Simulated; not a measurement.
## How many bands does the GW gap of SrSnO3 (Pm-3m) need?

Wanted: a G0W0 gap for SrSnO3 (Pm-3m) that is converged in bands and cutoff, or an estimate of the limit.

Calculated with an electronic-structure code; G0W0 on LDA, plane waves, PAW.

The database entry behind the starting cell is an old determination (1946), so it need not match the best structure at ambient conditions.

### Step 1. The structure

The structure is cubic, space group Pm-3m (No. 221). Conventional cell: a = 4.025 Å, b = 4.025 Å, c = 4.025 Å, α = 90.00°, β = 90.00°, γ = 90.00°. Nearest to Sr lie 12 O at 2.85 Å. Sn has 6 O at 2.01 Å nearest. O has 2 Sn at 2.01 Å and 4 Sr at 2.85 Å nearest. Farther neighbours and most contacts between anions are not listed.

The cell and positions come from the Crystallography Open Database and are kept as given unless a step says otherwise. The default PAW set here is soft_2. Its files were made with PBE.

### Step 2. 84 empty bands, screening to 69 eV

Now the one-shot GW correction: screening in the RPA, then the self-energy of the levels asked for.

File input.yaml:

```yaml
crystal:
  lattice:
    - [4.0254, 0.0, 0.0]
    - [0.0, 4.0254, 0.0]
    - [0.0, 0.0, 4.0254]
  atoms:
    - { symbol: Sr, position: [0.5, 0.5, 0.5] }
    - { symbol: Sn, position: [0.0, 0.0, 0.0] }
    - { symbol: O, position: [0.5, 0.0, 0.0] }
    - { symbol: O, position: [0.0, 0.5, 0.0] }
    - { symbol: O, position: [0.0, 0.0, 0.5] }
kpoints:
  mp_grid: { grid: [4, 4, 4] }
hamiltonian:
  xc: lda
scf:
  occupations: { method: fixed }
gw:
  n_empty_bands: 84
  ecut_chi: 69
  qp_bands: [v2, c2]
  qp_kpoints: band_edges
  screening: { model: contour_deformation }
```

Command:

```sh
dft run input.yaml --threads 3 --pin off --max-ram 92160MiB --backend cuda --events-out ev --progress --plain --runs-dir out --devices 1 --max-vram 13GiB  # rebuilt from the run's record
```

Numbers of over 12 decimals in the logs are rounded to 6 here.

What it wrote:

```text
GPUs: using 1 of 1 available (devices: 1).
Engine: dft, x86_64-unknown-linux-gnu
Pseudopotentials: kind: paw
Pseudopotential: Sr, paw, valence charge 10, recommended cutoff 420 eV (normal), Sr.paw
Pseudopotential: Sn, paw, valence charge 14, recommended cutoff 420 eV (normal), Sn.paw
Pseudopotential: O, paw, valence charge 6, recommended cutoff 420 eV (normal), O.paw
Functional definition: SPW92
  exchange = slater_x
  correlation = pw_c
device memory: the entry about to start is reckoned to put 0.6 GiB on a device that reports 52.4 GiB free (of which the cap on the GPU budget leaves the run 13.0 GiB)
GPU FFT provider: cuFFT
GPU libraries: cuBLAS 13.8.2, cuFFT 12.4.0, cuSOLVER 12.3.4
Crystal: 5 atoms, lattice volume = 65.227 Å³
Basis set: ecut = 420 eV, 1309 PW (Γ)
Bands: 26, of which v1, the nominal top of the filled ones, is band 21 counted from 1 (20 counted from 0)
Symmetry: 48 space group operations
Space group: Pm-3m (ITA 221), of the structure as read, at distance tolerance 4.0e-5 Å
k-points: 10 of 64
Non-local potential: Sr, projectors of the file, l = 0: 3, l = 1: 2, l = 2: 2
Non-local potential: Sn, projectors of the file, l = 0: 2, l = 1: 2, l = 2: 2, l = 3: 2
Non-local potential: O, projectors of the file, l = 0: 2, l = 1: 2, l = 2: 1
PAW form: soft (Blöchl's): semilocal exchange-correlation on the pseudo side does not see the compensation charge
PAW frozen core: Sr, regenerated for the run's functional, and the local potential with it (the file was generated under x = pbe(κ = 0.804, μ = 0.219515), c = pbe(β = 0.066725))
PAW frozen core: Sn, regenerated for the run's functional, and the local potential with it (the file was generated under x = pbe(κ = 0.804, μ = 0.219515), c = pbe(β = 0.066725))
PAW frozen core: O, regenerated for the run's functional, and the local potential with it (the file was generated under x = pbe(κ = 0.804, μ = 0.219515), c = pbe(β = 0.066725))
PAW one-centre angular grid: Sr, 110 points (default); XC on 64 Gauss nodes
PAW one-centre angular grid: Sn, 590 points (default); XC on 64 Gauss nodes
PAW one-centre angular grid: O, 110 points (default); XC on 64 Gauss nodes
Initial density: superposition of atomic densities (neutral atoms: chi_scale 0, normalization atom), corrected by the library's trained network
Initial wavefunctions: pseudopotential atomic-orbital guess
GPU buffer pool allocated for 19683 grid points (all kernels)
GPU transforms: local potential and band sums: pruned to the plane-wave sphere, on 27×27×27
Functional: x = slater, c = lda
SCF iter   1: F=—  HF=-10993.607200 eV  |F-HF|=—  |Δ(HF+E_count)|=         —  Δρ=1.74e-2  dr2=1.70e-1  ethr=1.77e-3  ⟨swp⟩=5.2  Hψ=1230  notcnv=0  defer=21
preconditioner: auto → Resta (q_TF=auto, 2.535 Å⁻¹)  ε∞=3.7  [insulator: Δε(μ)=1.446 eV  Ē_g=17.664 eV  n_scr=18 (ndim 8)  ℏωp=29.1 eV  f_vac=0.001  ε∞_Penn≈3.7]
SCF iter   2: F=—  HF=-10993.560183 eV  |F-HF|=—  |Δ(HF+E_count)|=   4.70e-2  Δρ=4.75e-3  dr2=4.81e-3  ethr=4.04e-4  ⟨swp⟩=2.1  Hψ=442  notcnv=0  defer=25
SCF iter   3: F=—  HF=-10993.558500 eV  |F-HF|=—  |Δ(HF+E_count)|=   1.68e-3  Δρ=2.07e-3  dr2=1.45e-3  ethr=1.15e-5  ⟨swp⟩=2.3  Hψ=457  notcnv=0  defer=26
SCF iter   4: F=—  HF=-10993.558063 eV  |F-HF|=—  |Δ(HF+E_count)|=   4.37e-4  Δρ=6.27e-4  dr2=1.31e-4  ethr=3.45e-6  ⟨swp⟩=1.7  Hψ=257  notcnv=0  defer=22
SCF iter   5: F=—  HF=-10993.558023 eV  |F-HF|=—  |Δ(HF+E_count)|=   3.97e-5  Δρ=8.54e-5  dr2=3.03e-6  ethr=3.12e-7  ⟨swp⟩=2.8  Hψ=429  notcnv=0  defer=13
SCF iter   6: F=-10993.558023 eV  HF=-10993.558023 eV  |F-HF|=3.90e-8  |Δ(HF+E_count)|=   1.10e-7  Δρ=9.77e-6  dr2=7.56e-8  ethr=2.38e-10  ⟨swp⟩=9.5  Hψ=1297  notcnv=0
SCF 1 converged in 6 iterations: F = -10993.558023 eV  dr2 = 7.56e-8
  greatest PAW one-centre occupation: 0.998 electrons in one spin orbital (limit 2), on the Sn atom at site 1 (counted from 0), in its partial waves of l = 2
device memory: the entry about to start is reckoned to put 0.7 GiB on a device that reports 52.5 GiB free (of which the cap on the GPU budget leaves the run 13.0 GiB)
NSCF: frozen V_eff on 10 k-points, pencils in batches of 32, up to order 104
the band table was solved once the SCF had ended and its energy, with any forces and stress, was formed, with the checks that follow a solve (1255 applications of the Hamiltonian). They found nothing against the state; the energy, forces and stress were not computed again (output.eigenvalues in the input reference)
device memory: the entry about to start is reckoned to put 1.9 GiB on a device that reports 52.5 GiB free (of which the cap on the GPU budget leaves the run 13.0 GiB)
NSCF: frozen V_eff on 10 k-points
G₀W₀ screening: q 1/10
[... further progress lines ...]
SCF converged after 6 iterations
Free energy (F): -10993.558023 eV
Harris-Foulkes:  -10993.558023 eV  (|F-HF|=3.90e-8)
Internal energy: -10993.558023 eV  (E = F + TS)
E sigma→0 (E₀):  -10993.558023 eV
Fermi energy:    9.538639 eV
--- Per-component energies (eV) ---
  E_band       = -93.394444
  E_kinetic    = 963.418029
  E_local      = -2355.368840  (includes V_loc(G=0)·N_el)
  E_nonlocal   = 331.593068
  E_hartree    = 1018.102939
  E_xc         = -767.324588
  E_vxc        = -540.212735  (∫ρ·V_xc dr)
  E_paw        = -7046.556143  (= ΣΔE_a)
  E_vpaw       = -529.046893  (= ΣTr[D̂ρ^β])
  E_aug_tail   = 0.007428  (compensation charges beyond the density's cutoff)
  E_ewald      = -3138.439715
  E_core_change = 1.009798  (= ΣΔE_core)
  E_smearing   = -0.000000  (= −TS)
  E_closure    = -0.000000  (closes the sum)
  Σ components = -10993.558023   (vs F -10993.558023, Δ=0.00e0)
--- Band table (eV; the first three rows and the last of 10) ---
  k-point 0: bands = [... 17 lower, 8.4035, 8.6760, 8.6760, 8.6760, 11.1609, 14.6624, 14.6624, 15.4191, ... 1 higher]
  k-point 1: bands = [... 17 lower, 8.2509, 8.2509, 8.5267, 8.5267, 13.0315, 15.4714, 15.5361, 16.6429, ... 1 higher]
  k-point 2: bands = [... 17 lower, 8.2232, 8.2232, 8.2817, 8.2817, 15.1553, 16.3590, 16.4361, 17.1009, ... 1 higher]
  k-point 9: bands = [... 17 lower, 8.9337, 9.5386, 9.5386, 9.5386, 15.0931, 15.0931, 15.0931, 18.3784, ... 1 higher]
--- G₀W₀: contour deformation, 6 samples at zero and on the imaginary axis and 2 off it, 64 q-points, 84 empty bands' worth ---
  eigenvalues of the whole cell's RPA ε∞ on this k-mesh (on a slab, of 1 + 4πα/V) = 4.3207, 4.3207, 4.3207; static W/v taken at q = 0 is 0.231441
  bands read: the sum over 105 bands ends inside a degenerate multiplet in 3 slots, whose members it reads at an even weight; the widest, k=9: bands 104 to 106 (counted from 1) at 2/3 each
  gw.qp_kpoints: band_edges: 6 of 10 stored k-points solved, in 1 pass; an edge of the gap read off the rows below is read off those points alone
    valence top: of the k-points left out ik 4 came nearest to being solved in a further pass, in band 21 (counted from 1, as in the quasiparticle table): it holds the edge there only if its correction is more favourable than any solved in that band by at least 0.552 eV; those differ by 0.116 eV
    conduction bottom: of the k-points left out ik 1 came nearest to being solved in a further pass, in band 22 (counted from 1, as in the quasiparticle table): it holds the edge there only if its correction is more favourable than any solved in that band by at least 1.862 eV; those differ by 0.359 eV
    ik  band        ε_KS         Σx   Σc(E_QP)       V_xc       Z   E_QP_lin       E_QP  E_QP is
     0    20      8.6760   -25.8473     4.8982   -20.6029  0.7627     8.3279     8.3297  root
     0    21      8.6760   -25.8473     4.8982   -20.6029  0.7627     8.3279     8.3297  root
     0    22     11.1609   -14.6987    -3.5071   -19.7025  0.8325    12.6831    12.6576  root
     0    23     14.6624    -6.2013    -4.2129   -11.7928  0.8402    16.0668    16.0410  root
     5    20      8.9174   -27.7584     4.2548   -23.3890  0.7787     8.8027     8.8029  root
     5    21      9.4628   -26.1751     5.0043   -20.7931  0.7638     9.0830     9.0850  root
     5    22     16.6481   -10.6217    -4.5487   -17.0173  0.8066    18.5649    18.4951  root
     5    23     17.2688    -8.4947    -4.5792   -14.8786  0.8149    19.1389    19.0735  root
     6    20      8.8807   -25.9331     4.8557   -20.7220  0.7644     8.5234     8.5253  root
     6    21      8.9368   -25.7830     5.0957   -20.2246  0.7606     8.4708     8.4741  root
     6    22     14.6401   -13.9873    -3.9967   -19.7470  0.8130    16.4558    16.4031  root
     6    23     16.4060    -7.5824    -4.4363   -13.6394  0.8278    18.0704    18.0267  root
     7    20      8.8073   -25.6733     4.8937   -20.3879  0.7632     8.4132     8.4155  root
     7    21      9.1066   -25.8450     5.0398   -20.3686  0.7621     8.6671     8.6700  root
     7    22     15.8362   -12.6702    -4.2732   -18.7251  0.8084    17.6790    17.6179  root
     7    23     16.4928    -9.0410    -4.3234   -15.0073  0.8230    18.1809    18.1356  root
     8    20      8.9255   -27.7792     4.2594   -23.4081  0.7787     8.8136     8.8138  root
     8    21      9.5003   -26.2663     5.0124   -20.8837  0.7639     9.1280     9.1300  root
     8    22     15.8653    -9.6192    -4.2894   -15.5696  0.8222    17.5717    17.5263  root
     8    23     16.1907    -9.5035    -4.2395   -15.3567  0.8242    17.8466    17.8045  root
     9    20      9.5386   -26.3621     5.0211   -20.9779  0.7640     9.1737     9.1756  root
     9    21      9.5386   -26.3621     5.0211   -20.9779  0.7640     9.1737     9.1756  root
     9    22     15.0931    -8.5201    -4.2207   -14.2287  0.8345    16.6121    16.5810  root
     9    23     15.0931    -8.5201    -4.2207   -14.2287  0.8345    16.6121    16.5810  root
```

Run time: 7.9 s. Hardware: 1 × NVIDIA H100 80GB HBM3 (shared by 6 runs) with 3 threads of AMD EPYC 7R13 (Zen 3), shared host; peak memory 1 GiB.

Reading the cycles: dr2 is the Hartree energy of the density residual (eV), the measure of convergence; HF is the Harris–Foulkes estimate of the energy, which meets the free energy F at convergence.

Numbers from this step:

- bands summed: 105
- RPA ε∞ on this mesh (eigenvalues): 4.321, 4.321, 4.321
- plane waves in the screening matrix: 81
- q-points in the mesh: 64
- G0W0 gap on the mesh: 3.482 eV
- k of the valence top: -0.5, -0.5, -0.5
- k of the conduction bottom: 0, 0, 0
- starting gap on the mesh: 1.622 eV
- Z at the valence top: 0.7640
- Z at the conduction bottom: 0.8325
- least direct G0W0 gap on the computed points: 4.328 eV

The gap on the mesh goes from 1.62 eV to 3.48 eV, a correction of +1.86 eV. Between the two edge states, bare exchange in place of the xc potential would open the gap by 10.39 eV, and correlation takes back 8.53 eV.

### Step 3. 240 empty bands, screening to 138 eV

Bands and screening cutoff are moved together, since each hides the error of the other.

input.yaml, as its differences from that of step 2:

```diff
@@ -18,4 +18,4 @@
 gw:
-  n_empty_bands: 84
-  ecut_chi: 69
+  n_empty_bands: 240
+  ecut_chi: 138
   qp_bands: [v2, c2]
```

What it wrote:

```text
GPUs: using 1 of 1 available (devices: 1).
[...]
GPU FFT provider: cuFFT
GPU libraries: cuBLAS 13.8.2, cuFFT 12.4.0, cuSOLVER 12.3.4
Crystal: 5 atoms, lattice volume = 65.227 Å³
Basis set: ecut = 420 eV, 1309 PW (Γ)
Bands: 26, of which v1, the nominal top of the filled ones, is band 21 counted from 1 (20 counted from 0)
Symmetry: 48 space group operations
[...]
k-points: 10 of 64
[...]
GPU buffer pool allocated for 19683 grid points (all kernels)
[...]
SCF iter   1: F=—  HF=-10993.607200 eV  |F-HF|=—  |Δ(HF+E_count)|=         —  Δρ=1.74e-2  dr2=1.70e-1  ethr=1.77e-3  ⟨swp⟩=5.2  Hψ=1230  notcnv=0  defer=21
[...]
SCF iter   6: F=-10993.558023 eV  HF=-10993.558023 eV  |F-HF|=3.90e-8  |Δ(HF+E_count)|=   1.10e-7  Δρ=9.77e-6  dr2=7.56e-8  ethr=2.38e-10  ⟨swp⟩=9.5  Hψ=1297  notcnv=0
SCF 1 converged in 6 iterations: F = -10993.558023 eV  dr2 = 7.56e-8
[...]
NSCF: frozen V_eff on 10 k-points, pencils in batches of 32, up to order 104
[...]
NSCF: frozen V_eff on 10 k-points
G₀W₀ screening: q 1/10
[... further progress lines ...]
SCF converged after 6 iterations
Free energy (F): -10993.558023 eV
[...]
Internal energy: -10993.558023 eV  (E = F + TS)
E sigma→0 (E₀):  -10993.558023 eV
Fermi energy:    9.538639 eV
[...]
--- Band table (eV; the first three rows and the last of 10) ---
  k-point 0: bands = [... 17 lower, 8.4035, 8.6760, 8.6760, 8.6760, 11.1609, 14.6624, 14.6624, 15.4191, ... 1 higher]
  k-point 1: bands = [... 17 lower, 8.2509, 8.2509, 8.5267, 8.5267, 13.0315, 15.4714, 15.5361, 16.6429, ... 1 higher]
  k-point 2: bands = [... 17 lower, 8.2232, 8.2232, 8.2817, 8.2817, 15.1553, 16.3590, 16.4361, 17.1009, ... 1 higher]
  k-point 9: bands = [... 17 lower, 8.9337, 9.5386, 9.5386, 9.5386, 15.0931, 15.0931, 15.0931, 18.3784, ... 1 higher]
[...]
0    20      8.6760   -25.8473     4.5428   -20.6029  0.7570     7.9668     7.9744  root
     0    21      8.6760   -25.8473     4.5428   -20.6029  0.7570     7.9668     7.9744  root
     0    22     11.1609   -14.6987    -3.8781   -19.7025  0.8257    12.2982    12.2865  root
     0    23     14.6624    -6.2013    -4.4103   -11.7928  0.8392    15.8609    15.8435  root
     5    20      8.9174   -27.7584     3.8317   -23.3890  0.7714     8.3761     8.3798  root
     5    21      9.4628   -26.1751     4.6665   -20.7931  0.7579     8.7396     8.7472  root
     5    22     16.6481   -10.6217    -4.8771   -17.0173  0.8024    18.2068    18.1667  root
     5    23     17.2688    -8.4947    -4.8646   -14.8786  0.8128    18.8284    18.7881  root
[...]
9    20      9.5386   -26.3621     4.6789   -20.9779  0.7579     8.8261     8.8334  root
     9    21      9.5386   -26.3621     4.6789   -20.9779  0.7579     8.8261     8.8334  root
     9    22     15.0931    -8.5201    -4.4706   -14.2287  0.8318    16.3503    16.3310  root
     9    23     15.0931    -8.5201    -4.4706   -14.2287  0.8318    16.3503    16.3310  root
```

The job ended after 11 s (1 × NVIDIA H100 80GB HBM3 (shared by 6 runs) with 3 threads; peak memory 1.2 GiB; 12 s of CPU time).

This step gave:

```
bands summed                                 : 261
RPA ε∞ on this mesh (eigenvalues)            : 4.259, 4.259, 4.259
plane waves in the screening matrix          : 251
q-points in the mesh                         : 64
G0W0 gap on the mesh                         : 3.453 eV
k of the valence top                         : -0.5, -0.5, -0.5
k of the conduction bottom                   : 0, 0, 0
starting gap on the mesh                     : 1.622 eV
Z at the valence top                         : 0.7579
Z at the conduction bottom                   : 0.8257
least direct G0W0 gap on the computed points : 4.312 eV
```

Against the run with 4×4×4 mesh, 84 empty bands, screening to 69 eV, the gap moves by −0.03 eV.

### Step 4. 516 empty bands, screening to 230 eV

input.yaml, as its differences from that of step 3:

```diff
@@ -18,4 +18,4 @@
 gw:
-  n_empty_bands: 240
-  ecut_chi: 138
+  n_empty_bands: 516
+  ecut_chi: 230.0
   qp_bands: [v2, c2]
```

What it wrote:

```text
GPUs: using 1 of 1 available (devices: 1).
[...]
GPU FFT provider: cuFFT
GPU libraries: cuBLAS 13.8.2, cuFFT 12.4.0, cuSOLVER 12.3.4
Crystal: 5 atoms, lattice volume = 65.227 Å³
Basis set: ecut = 420 eV, 1309 PW (Γ)
Bands: 26, of which v1, the nominal top of the filled ones, is band 21 counted from 1 (20 counted from 0)
Symmetry: 48 space group operations
[...]
k-points: 10 of 64
[...]
5    23     17.2688    -8.4947    -5.0111   -14.8786  0.8120    18.6725    18.6416  root
[...]
9    20      9.5386   -26.3621     4.4354   -20.9779  0.7549     8.5760     8.5900  root
     9    21      9.5386   -26.3621     4.4354   -20.9779  0.7549     8.5760     8.5900  root
     9    22     15.0931    -8.5201    -4.5878   -14.2287  0.8308    16.2289    16.2139  root
     9    23     15.0931    -8.5201    -4.5878   -14.2287  0.8308    16.2289    16.2139  root
[key lines of the parts left out:]
SCF converged after 6 iterations
Free energy (F): -10993.558023 eV
Fermi energy:    9.538639 eV
```

Elapsed: 16 s, on 1 × NVIDIA H100 80GB HBM3 (shared by 6 runs) with 3 threads; peak memory 1.7 GiB.

Numbers from this step:

- bands summed: 537
- RPA ε∞ on this mesh (eigenvalues): 4.238, 4.238, 4.238
- plane waves in the screening matrix: 485
- G0W0 gap on the mesh: 3.487 eV
- k of the valence top: -0.5, -0.5, -0.5
- k of the conduction bottom: 0, 0, 0
- starting gap on the mesh: 1.622 eV
- least direct G0W0 gap on the computed points: 4.337 eV

Against the run with 4×4×4 mesh, 240 empty bands, screening to 138 eV, the gap moves by +0.03 eV.

(Continued in part 2 of 2.)

[Paths, hosts, dates, memory and timing lines, banners, echoed tables and standing remarks are left out of the program output.]

[Logs are printed without paths, hosts, clocks, repeated set-up lines and the standing remarks that a program may print on its own settings, such as how far it seeks lower states.]

[Runs of the session that timed out or met a known fault of the program may be left out.]

[Cells called generated may have been cut or substituted from an entry of the Crystallography Open Database or the Materials Project.]

[Hosts, paths, dates, database ids (printed as entryN), source tags and the programs' standing remarks are cut or masked in the printed files.]
